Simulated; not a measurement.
# Debye temperature of rock-salt LuAs from its elastic constants, and its heat capacity at 100 K

LuAs has a filled 4f shell, so its heat capacity can serve as a lattice baseline for magnetic rare-earth arsenides with the same rock-salt structure. A full phonon calculation gives that baseline, but three elastic constants are much cheaper. What Debye temperature do they give, and is the Debye model then good enough at 100 K? A student's solution, which contains a mistake, is followed by a tutor's comments.

| quantity | symbol | value | unit | origin |
| --- | --- | --- | --- | --- |
| elastic constant C₁₁, ions relaxed, 0 K | $C_{11}$ | 230.8 | GPa | computed [1] |
| elastic constant C₁₂, ions relaxed, 0 K | $C_{12}$ | 22.64 | GPa | computed [1] |
| elastic constant C₄₄, ions relaxed, 0 K | $C_{44}$ | 43.67 | GPa | computed [1] |
| mean atomic mass | $\bar M$ | 124.94 | u | tabulated atomic mass (natural abundance) |
| volume an atom | $V_a$ | 21.335 | Å³ | computed [1] |
| temperature | $T$ | 100 | K | chosen condition |
| highest frequency of the computed spectrum | $\tilde\nu_{\max}$ | 214.3 | cm⁻¹ | computed [1] |
| geometric mean frequency of the computed spectrum | $\tilde\nu_{\log}$ | 132.3 | cm⁻¹ | computed [1] |

[1] Computed: unnamed code, DFT LDA, scalar-relativistic, plane waves, PAW.

Constants: $u$ = 1.6605×10⁻²⁷ kg; $\hbar$ = 1.0546×10⁻³⁴ J s; $k_B$ = 1.3806×10⁻²³ J/K; $R$ = 8.3145 J/(mol K); $hc/k_B$ = 1.4388 K per cm⁻¹; $h$ = 6.6261×10⁻³⁴ J s.

## Student's solution (contains a mistake)

I average the cubic constants for a polycrystal. The bulk modulus is

$$K=\frac{C_{11}+2C_{12}}{3}=\frac{230.8+2\times22.64}{3}=92.03\ \text{GPa}.$$

The Voigt and Reuss shear moduli and Hill's mean are

$$G_V=\frac{C_{11}-C_{12}+3C_{44}}{5}=\frac{230.8-22.64+3\times43.67}{5}=67.83\ \text{GPa},$$

$$G_R=\frac{5(C_{11}-C_{12})C_{44}}{4C_{44}+3(C_{11}-C_{12})}=\frac{5\times(230.8-22.64)\times43.67}{4\times43.67+3\times(230.8-22.64)}=56.87\ \text{GPa},$$

$$G=\frac{G_V+G_R}{2}=\frac{67.83+56.87}{2}=62.35\ \text{GPa}.$$

The density, with the mass in kg and the volume in m³, is

$$\rho=\frac{\bar M}{V_a}=\frac{124.94\times1.6605\times10^{-27}}{21.335\times10^{-30}}=9724\ \text{kg/m}^3.$$

With 1 GPa = $10^9$ Pa, the sound velocities are

$$v_l=\sqrt{\frac{K+\tfrac43G}{\rho}}=\sqrt{\frac{(92.03+4\times62.35/3)\times10^9}{9724}}=4244\ \text{m/s},$$

$$v_t=\sqrt{\frac{G}{\rho}}=\sqrt{\frac{62.35\times10^9}{9724}}=2532\ \text{m/s},$$

$$v_m=\left[\frac13\left(\frac1{v_l^3}+\frac2{v_t^3}\right)\right]^{-1/3}=\left[\frac13\left(\frac1{4244^3}+\frac2{2532^3}\right)\right]^{-1/3}=2803\ \text{m/s}.$$

A crystal has one allowed wavevector for each primitive cell. The cell holds two atoms, so I use the volume $2V_a$:

$$\Theta_D=\frac{1.0546\times10^{-34}}{1.3806\times10^{-23}}\times2803\times\left(\frac{6\pi^2}{2\times21.335\times10^{-30}}\right)^{1/3}=238.8\ \text{K}.$$

This goes into the Debye formula for a mole of atoms.

## Tutor: two atoms in the cell, six branches

The work is sound as far as $v_m$. The last step counts one wavevector for each cell and three sound waves for each wavevector. That gives three modes for a cell whose two atoms have six. The three optical branches have been lost.

The high-temperature limit would have shown it. The sound-wave spectrum cut off at 238.8 K holds only half the modes, so its heat capacity tends to $3R/2$ for a mole of atoms instead of $3R$. Putting 238.8 K into the standard formula restores $3R$, because that formula is already normalised to all modes. The error then moves to low temperature, where $C_V\propto\Theta_D^{-3}$ comes out twice as large as the sound velocities allow.

## From sound waves to the cut-off

Uniform strain in all grains gives the upper bound $G_V$, and uniform stress gives the lower bound $G_R$. Hill's mean is a convention between them. The first approximation is to replace the crystal by an isotropic solid with this modulus. Its one longitudinal and two transverse waves, in a volume $V$, have the density of modes

$$g(\omega)=\frac{V\omega^2}{2\pi^2}\left(\frac1{v_l^3}+\frac2{v_t^3}\right)=\frac{3V\omega^2}{2\pi^2v_m^3}.$$

The second approximation extends this law, exact only for long waves, up to a cut-off that holds all $3N$ modes of the $N$ atoms:

$$\int_0^{\omega_D}g\,d\omega=\frac{V\omega_D^3}{2\pi^2v_m^3}=3N,\qquad \omega_D=v_m\left(\frac{6\pi^2}{V_a}\right)^{1/3}.$$

The volume is therefore that of one atom, $V_a=V/N$. With $k_B\Theta_D=\hbar\omega_D$,

$$\Theta_D=\frac{1.0546\times10^{-34}}{1.3806\times10^{-23}}\times2803\times\left(\frac{6\pi^2}{21.335\times10^{-30}}\right)^{1/3}=300.9\ \text{K}.$$

As a wavenumber the cut-off is $\tilde\nu_D=300.9/1.4388=209.1$ cm⁻¹.

## The heat capacity at 100 K

Summing the heat capacity of a harmonic oscillator over this spectrum gives, for a mole of atoms,

$$C_D=\frac{9R}{x_D^3}\,I,\qquad I=\int_0^{x_D}\frac{t^4e^t}{(e^t-1)^2}\,dt,\qquad x_D=\frac{\Theta_D}{T}=\frac{300.9}{100}=3.009.$$

The integrand behaves as $t^2$ near zero, so it starts from 0. Eight equal intervals suffice for Simpson's rule.

Integrand t⁴eᵗ/(eᵗ − 1)² at 9 even points from 0 to the upper limit (arithmetic):

| t | integrand | Simpson weight |
| --- | --- | --- |
| 0 | 0 | 1 |
| 0.3761 | 0.1398 | 4 |
| 0.7522 | 0.5399 | 2 |
| 1.128 | 1.146 | 4 |
| 1.504 | 1.881 | 2 |
| 1.881 | 2.656 | 4 |
| 2.257 | 3.388 | 2 |
| 2.633 | 4.009 | 4 |
| 3.009 | 4.476 | 1 |

A third of the step times the weighted sum gives

$$I=\frac{0.3761}{3}\left[4(0.1398+1.146+2.656+4.009)+2(0.5399+1.881+3.388)+4.476\right]=6.005,$$

$$C_D=\frac{9\times8.3145\times6.005}{3.009^3}=16.49\ \text{J/(mol K)}.$$

| step | symbol | value | unit |
| --- | --- | --- | --- |
| bulk modulus (Voigt and Reuss coincide in a cubic crystal) | $K$ | 92.03 | GPa |
| Voigt shear modulus | $G_V$ | 67.83 | GPa |
| Reuss shear modulus | $G_R$ | 56.87 | GPa |
| Hill shear modulus | $G$ | 62.35 | GPa |
| density | $\rho$ | 9724 | kg/m³ |
| longitudinal sound velocity of the polycrystal | $v_l$ | 4244 | m/s |
| transverse sound velocity | $v_t$ | 2532 | m/s |
| Debye mean velocity | $v_m$ | 2803 | m/s |
| Debye temperature from the elastic constants | $\Theta_D$ | 300.9 | K |
| reduced Debye temperature | $x_D$ | 3.009 | – |
| integral of t⁴eᵗ/(eᵗ − 1)² from 0 to the upper limit | $I$ | 6.005 | – |
| Debye heat capacity, a mole of atoms | $C_D$ | 16.49 | J/(mol K) |
| Debye cut-off as a wavenumber, to hold against the highest frequency (and, times e^(−1/3), against the geometric mean) | $\tilde\nu_D$ | 209.1 | cm⁻¹ |

## Agreement at low temperature, a shortfall at 100 K

| quantity | estimate | reference | unit | estimate less reference |
| --- | --- | --- | --- | --- |
| Debye temperature, against measurement (from T^3 coefficient of specific heat) | 300.9 | 302 (a) | K | −1.1 (−0.4 %) |
| heat capacity at 100 K, against the sum over the computed phonon spectrum | 16.49 | 17.51 (b) | J/(mol K) | −1.0 (−5.8 %) |
| elastic Debye temperature, beside the one that reproduces the spectrum's mean square frequency (the high-temperature limit, a different moment) | 300.9 | 283.0 (b) | K | +18 (+6.3 %) |

(a) Measured: "Extremely large magnetoresistance and compensated Fermi surfaces in the antiferromagnetic semimetal YbAs" (2019, arXiv:1906.11383); low-temperature specific heat; flux-grown single crystal; derived from the fitted T^3 specific heat coefficient.

(b) Full calculation, as in [1].

The measured Debye temperature comes from the $T^3$ term of the specific heat, where only long sound waves are excited. It is thus the right partner for the elastic value. Since $\Theta_D$ varies as the inverse cube root of that coefficient, the difference of 0.4 % corresponds to about 1 % in a fitted quantity, and the two values agree.

The agreement is partly luck. Along a cube axis both transverse waves have $\rho v^2=C_{44}$, well below even $G_R$, and an average of $v^{-3}$ favours such slow waves. Hill's mean is therefore too stiff. Using $G_R$, about 9 % lower, would reduce $\Theta_D\propto G^{1/2}$ (nearly) by some 4 %, but this overstates the error. Solving the wave equation for all directions with the same three constants lowers $\Theta_D$ by less than half as much. A larger doubt concerns the stiffness itself: the sound waves of the phonon run, averaged over directions, give a Debye temperature well above both the elastic value and the measured one. The close agreement thus belongs to this one set of elastic constants and does not show that the computed stiffness is equally accurate.

The heat capacity is 5.8 % below the sum over the computed phonon spectrum. Both sides rest on the same functional and practically the same volume, but the two runs differ in their stiffness for long waves. That difference cannot explain the miss, because the faster sound waves of the phonon run would raise $\Theta_D$ and lower $C_D$ further. The miss belongs chiefly to the shape of the Debye spectrum.

The runs behind the computed values (settings):

| task | program | k mesh | q mesh or supercell | cutoff | occupations | volume an atom (Å³) | gap on the mesh (eV) |
| --- | --- | --- | --- | --- | --- | --- | --- |
| elastic | unnamed code | 16×16×16 | none | 420 eV | gaussian 0.1 eV | 21.335 | none |
| phonons by linear response | unnamed code | 12×12×12 | 4×4×4 | 420 eV | methfessel-paxton 0.15 eV | 21.339 | none |

The Debye cut-off almost meets the highest computed frequency, 214.3 cm⁻¹, but the modes below it are placed too high. For $g\propto\omega^2$ the mean of $\ln(\omega/\omega_D)$ is $-1/3$, so the Debye spectrum has a geometric mean of about 150 cm⁻¹, against 132.3 cm⁻¹ computed.

The effect on the heat capacity follows from differentiating $C_D$, with $f$ the integrand:

$$\frac{d\ln C_D}{d\ln\Theta_D}=\frac{x_Df(x_D)}{I}-3\approx-0.76.$$

Lowering $\Theta_D$ to 283.0 K, the value that matches the mean square frequency, would remove about three quarters of the shortfall. Replacing Hill's mean by the average over directions would remove only a minor part of it. The main cause is dispersion, which the computed spectrum shows: along a cube axis the transverse acoustic branches flatten and reach the zone boundary at only about 60 % of the frequency of a straight sound line with the slope given by $C_{44}$. This leaves more modes at low frequency than the Debye model has.

For LuAs the elastic Debye model thus gives only a rough lattice baseline at 100 K. With the elastic constants used here it lies about 6 % below the sum over the computed phonon spectrum; with the faster sound waves of the phonon run the shortfall would be roughly twice as large. Either is too coarse if a small magnetic contribution is to be found by subtraction.

## The shear stiffness limits the accuracy

The limiting input is $C_{44}$. Its logarithmic derivatives are

$$\frac{\partial\ln G_V}{\partial\ln C_{44}}=\frac{3C_{44}}{5G_V}\approx0.4,\qquad \frac{\partial\ln G_R}{\partial\ln C_{44}}=\frac{3(C_{11}-C_{12})}{4C_{44}+3(C_{11}-C_{12})}\approx0.8.$$

Hill's $G$ therefore varies roughly as $C_{44}^{0.6}$, and $\Theta_D$ as $C_{44}^{0.3}$. A change of 10 % in $C_{44}$ means 3 % in $\Theta_D$ and about 2 % in the heat capacity at 100 K. The interpolated phonon branches start along a cube axis with a transverse velocity roughly 15 % above the one $C_{44}$ gives, so this stiffness is also the least certain input. Since $C_{44}$ varies as the square of that velocity, the difference amounts to roughly 2 × 15 = 30 % in $C_{44}$. This would raise $\Theta_D$ by about 0.3 × 30 = 9 % and lower the heat capacity at 100 K by about 0.76 × 9 = 6.8 %. The two runs differ in k mesh and occupations, and the phonon slopes are interpolated from a coarse q mesh, so the values given here do not settle which stiffness is nearer the truth. $C_{11}$ has nearly as much weight in Hill's mean, but $C_{44}$ gains further weight in a true average over directions.

The volume matters little by itself: at fixed moduli, $\rho^{-1/2}V_a^{-1/3}$ leaves only $\Theta_D\propto V_a^{1/6}$. The small cell that LDA tends to give acts mainly through the elastic constants.

Measured cost of this study's runs, whether or not they are used above (LDA, LuAs, 2 atoms), on shared hosts:

| run | k-mesh | cutoff | q-mesh | hardware | runs | wall time |
| --- | --- | --- | --- | --- | --- | --- |
| cell relaxation | 12×12×12 | 420 eV | – | 4 threads of AMD EPYC 7R43 (Zen 3) | 2 | 4.6 to 13 s each |
| DFPT phonons | 12×12×12 | 420 eV | 4×4×4 | 4 threads of AMD EPYC 7R43 (Zen 3) | 1 | 11 min |
| cell relaxation | 10×10×10 | 590 eV | – | 4 threads of Arm Neoverse N1 | 1 | 24 s |
| cell relaxation | 16×16×16 | 420 eV | – | 4 threads of Arm Neoverse N1 | 1 | 38 s |
| elastic constants | 16×16×16 | 420 eV | – | 4 threads of Arm Neoverse N1 | 1 | 74 s |

[Starting structures of one or more of these runs were taken from the Materials Project.]
